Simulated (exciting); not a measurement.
# Electron–core-hole interaction in the S L₂,₃ spectrum of HfSO

How far do the exchange and direct terms reshape the S L₂,₃ edge of HfSO?

Main program and level: exciting sodium; X-ray absorption, core-level Bethe-Salpeter equation, exchange and statically screened direct term, Tamm-Dancoff, all-electron LAPW+lo LDA.

### Step 1. Starting point

It takes space group P4/nmm (No. 129, tetragonal). Conventional cell: a = 3.577 Å, b = 3.577 Å, c = 6.363 Å, α = 90.00°, β = 90.00°, γ = 90.00°. Nearest to Hf lie 4 O at 2.18 Å and 5 S at 2.74 to 2.77 Å. S has 5 Hf at 2.74 to 2.77 Å nearest. O has 4 Hf at 2.18 Å nearest. Farther neighbours and most contacts between anions are not listed.

Coordinates:

```xyz
6
Lattice="3.5765 0.0000 0.0000 0.0000 3.5765 0.0000 0.0000 0.0000 6.3631" Properties=species:S:1:pos:R:3 pbc="T T T"
Hf    0.0000    1.7883    5.1129
Hf    1.7883    0.0000    1.2502
S     0.0000    1.7883    2.3709
S     1.7883    0.0000    3.9922
O     1.7883    1.7883    0.0000
O     0.0000    0.0000    0.0000
```

Differences between curves are given as r.m.s. difference over r.m.s. height.

### Step 2. Ground state

The species files are the program's own, with muffin-tin radii set in the input.

Input file input.xml:

```
<input>
  <title>HfSO</title>
  <structure speciespath="." autormt="false" epslat="1.0e-5">
    <crystal>
      <basevect>6.7586829623 0.0000000000 0.0000000000</basevect>
      <basevect>0.0000000000 6.7586829623 0.0000000000</basevect>
      <basevect>0.0000000000 0.0000000000 12.0245578754</basevect>
    </crystal>
    <species speciesfile="Hf.xml" rmt="2.240">
      <atom coord="0.0000000000 0.5000000000 0.8035180000"/>
      <atom coord="0.5000000000 0.0000000000 0.1964820000"/>
    </species>
    <species speciesfile="S.xml" rmt="2.300">
      <atom coord="0.0000000000 0.5000000000 0.3726010000"/>
      <atom coord="0.5000000000 0.0000000000 0.6273990000"/>
    </species>
    <species speciesfile="O.xml" rmt="1.760">
      <atom coord="0.5000000000 0.5000000000 0.0000000000"/>
      <atom coord="0.0000000000 0.0000000000 0.0000000000"/>
    </species>
  </structure>
  <groundstate do="fromscratch" xctype="LDA_PW" ngridk="4 4 3" rgkmax="7" gmaxvr="14" nempty="8" swidth="0.001" maxscl="100" epsengy="1e-5"/>
</input>
```

The run is started by

```console
> OMP_NUM_THREADS=1 mpirun -n 4 exciting
```

Log:

```text
EXCITING SODIUM started
********************************************************************************
* Ground-state run starting from atomic densities                              *
********************************************************************************
+ Starting initialization                                                      +
 Lattice vectors (cartesian) :
      6.7586829623      0.0000000000      0.0000000000
      0.0000000000      6.7586829623      0.0000000000
      0.0000000000      0.0000000000     12.0245578754
 Reciprocal lattice vectors (cartesian) :
      0.9296464033      0.0000000000      0.0000000000
      0.0000000000      0.9296464033      0.0000000000
      0.0000000000      0.0000000000      0.5225294246
 Unit cell volume                           :     549.2793433420
 Brillouin zone volume                      :       0.4515921024
 Species :    1 (Hf)
     parameters loaded from                 :    Hf.xml
     name                                   :    hafnium
     nuclear charge                         :     -72.00000000
     electronic charge                      :      72.00000000
     atomic mass                            :  325367.36570000
     muffin-tin radius                      :       2.24000000
     # of radial points in muffin-tin       :     600
     atomic positions (lattice) :
       1 :   0.00000000  0.00000000  0.00000000
       2 :   0.50000000  0.50000000  0.39296400
 Species :    2 (S)
     parameters loaded from                 :    S.xml
     name                                   :    sulphur
     nuclear charge                         :     -16.00000000
     electronic charge                      :      16.00000000
     atomic mass                            :   58452.74216000
     muffin-tin radius                      :       2.30000000
     # of radial points in muffin-tin       :     300
     atomic positions (lattice) :
       1 :   0.00000000  0.00000000  0.56908300
       2 :   0.50000000  0.50000000  0.82388100
 Species :    3 (O)
     parameters loaded from                 :    O.xml
     name                                   :    oxygen
     nuclear charge                         :      -8.00000000
     electronic charge                      :       8.00000000
     atomic mass                            :   29165.12203000
     muffin-tin radius                      :       1.76000000
     # of radial points in muffin-tin       :     250
     atomic positions (lattice) :
       1 :   0.50000000  0.00000000  0.19648200
       2 :   0.00000000  0.50000000  0.19648200
 Total number of atoms per unit cell        :       6
 Spin treatment                             :    spin-unpolarised
 Number of Bravais lattice symmetries       :      16
 Number of crystal symmetries               :      16
 k-point grid                               :       4    4    3
 Total number of k-points                   :      12
 k-point set is reduced with crystal symmetries
 R^MT_min * |G+k|_max (rgkmax)              :       7.00000000
 Species with R^MT_min                      :       3 (O)
 Maximum |G+k| for APW functions            :       3.97727273
 Maximum |G| for potential and density      :      14.00000000
 G-vector grid sizes                        :      32    32    54
 Total number of G-vectors                  :   25457
 Maximum angular momentum used for
     APW functions                          :       8
     computing H and O matrix elements      :       8
     potential and density                  :       8
     inner part of muffin-tin               :       2
 Total nuclear charge                       :    -192.00000000
 Total electronic charge                    :     192.00000000
 Total core charge                          :     116.00000000
 Total valence charge                       :      76.00000000
 Number of empty states                     :       8
 Total number of valence states             :      47
 Maximum Hamiltonian size                   :     673
 Maximum number of plane-waves              :     603
 Total number of local-orbitals             :      70
 Exchange-correlation type                  :       3
     Perdew-Wang, Phys. Rev. B 45, 13244 (1992)
 Smearing scheme                            :    Gaussian
 Smearing width                             :       0.00100000
 Using multisecant Broyden potential mixing
+ Ending initialization                                                        +
********************************************************************************
* Groundstate module started                                                   *
********************************************************************************
 Output level for this task is set to normal
+ Self-consistent loop started                                                 +
 Density and potential initialised from atomic data
+ SCF iteration number :    1                                                  +
 Total energy                               :    -31090.60678457
 _______________________________________________________________
 Fermi energy                               :         0.34927818
 Kinetic energy                             :     34722.79661166
 Coulomb energy                             :    -65146.42081697
 Exchange energy                            :      -648.48996321
 Correlation energy                         :       -18.49261605
 DOS at Fermi energy (states/Ha/cell)       :         0.00000000
 Electron charges :
     core                                   :       116.00000000
     core leakage                           :         0.00012562
     valence                                :        76.00000000
     interstitial                           :         8.33537582
     charge in muffin-tin spheres :
                  atom     1    Hf          :        68.45555473
                  atom     2    Hf          :        68.45555473
                  atom     3     S          :        15.10664118
                  atom     4     S          :        15.10664118
                  atom     5     O          :         8.27011618
                  atom     6     O          :         8.27011618
     total charge in muffin-tins            :       183.66462418
     total charge                           :       192.00000000
 Estimated fundamental gap                  :         0.06675808
        valence-band maximum at    1      0.0000  0.0000  0.0000
     conduction-band minimum at    1      0.0000  0.0000  0.0000
[... further iterations ...]
| Convergence targets achieved. Performing final SCF iteration                 +
 Total energy                               :    -31123.70221014
 _______________________________________________________________
 Fermi energy                               :         0.35670337
 Kinetic energy                             :     34696.05173232
 Coulomb energy                             :    -65152.94111418
 Exchange energy                            :      -648.33509701
 Correlation energy                         :       -18.47773127
 DOS at Fermi energy (states/Ha/cell)       :         0.00000000
 Electron charges :
     core                                   :       116.00000000
     core leakage                           :         0.00012469
     valence                                :        76.00000000
     interstitial                           :         9.01976076
     charge in muffin-tin spheres :
                  atom     1    Hf          :        68.88744437
                  atom     2    Hf          :        68.88744437
                  atom     3     S          :        14.90421304
                  atom     4     S          :        14.90421304
                  atom     5     O          :         7.69846222
                  atom     6     O          :         7.69846222
     total charge in muffin-tins            :       182.98023924
     total charge                           :       192.00000000
 Estimated fundamental gap                  :         0.03588958
        valence-band maximum at    1      0.0000  0.0000  0.0000
     conduction-band minimum at    1      0.0000  0.0000  0.0000
+ Self-consistent loop stopped                                                 +
 STATE.OUT is written
********************************************************************************
* Groundstate module stopped                                                   *
********************************************************************************
 Total time spent (seconds)                 :       195.73
| EXCITING SODIUM stopped                                                      =
```

It took 3.3 min on 4 MPI ranks of Intel Xeon at 2.50GHz (Skylake/Cascade Lake), shared host.

The mesh shows a gap of 0.98 eV. Core levels (Dirac, from the valence top):

```csv
atom,level,energy (eV)
S,1s1/2,-2389.8
S,2s1/2,-203.8
S,2p1/2,-150.3
S,2p3/2,-149.1
```

### Step 3. A richer basis for the empty states

Each species file gets more local orbitals, built from u and its energy derivative at 0.15 Ha and u at 0.9 Ha.

input.xml is that of step 2.

Input file SPECIES.xml, added lines:

```
<lo l="L">  <!-- L = 0, 1, 2, and 3 from Cs on -->
  <wf matchingOrder="0" trialEnergy="0.1500" searchE="false"/>
  <wf matchingOrder="1" trialEnergy="0.1500" searchE="false"/>
  <wf matchingOrder="0" trialEnergy="0.9000" searchE="false"/>
</lo>
```

The run is started by

```console
> OMP_NUM_THREADS=1 mpirun -n 4 exciting
```

Log:

```text
EXCITING SODIUM started
********************************************************************************
* Ground-state run starting from atomic densities                              *
********************************************************************************
+ Starting initialization                                                      +
[... lattice and species ...]
 Spin treatment                             :    spin-unpolarised
 Number of Bravais lattice symmetries       :      16
[...]
valence-band maximum at    1      0.0000  0.0000  0.0000
     conduction-band minimum at    1      0.0000  0.0000  0.0000
+ Self-consistent loop stopped                                                 +
 STATE.OUT is written
********************************************************************************
* Groundstate module stopped                                                   *
********************************************************************************
 Total time spent (seconds)                 :       191.86
| EXCITING SODIUM stopped                                                      =
[key lines of the parts left out:]
Total energy                               :    -31123.70389585
Fermi energy                               :         0.35701413
```

Elapsed: 3.3 min, on 4 MPI ranks.

Against the first ground state the total energy moves by -8 meV an atom and the gap by -0.01 eV.

(Continued in part 2 of 2.)

[Banner, clock and machine lines of the logs are left out without a mark of their own.]

[Logs are printed without paths, hosts, clocks, repeated set-up lines and the standing remarks that a program may print on its own settings, such as how far it seeks lower states.]

[Hosts, paths, dates, database ids (printed as entryN), source tags and the programs' standing remarks are cut or masked in the printed files.]
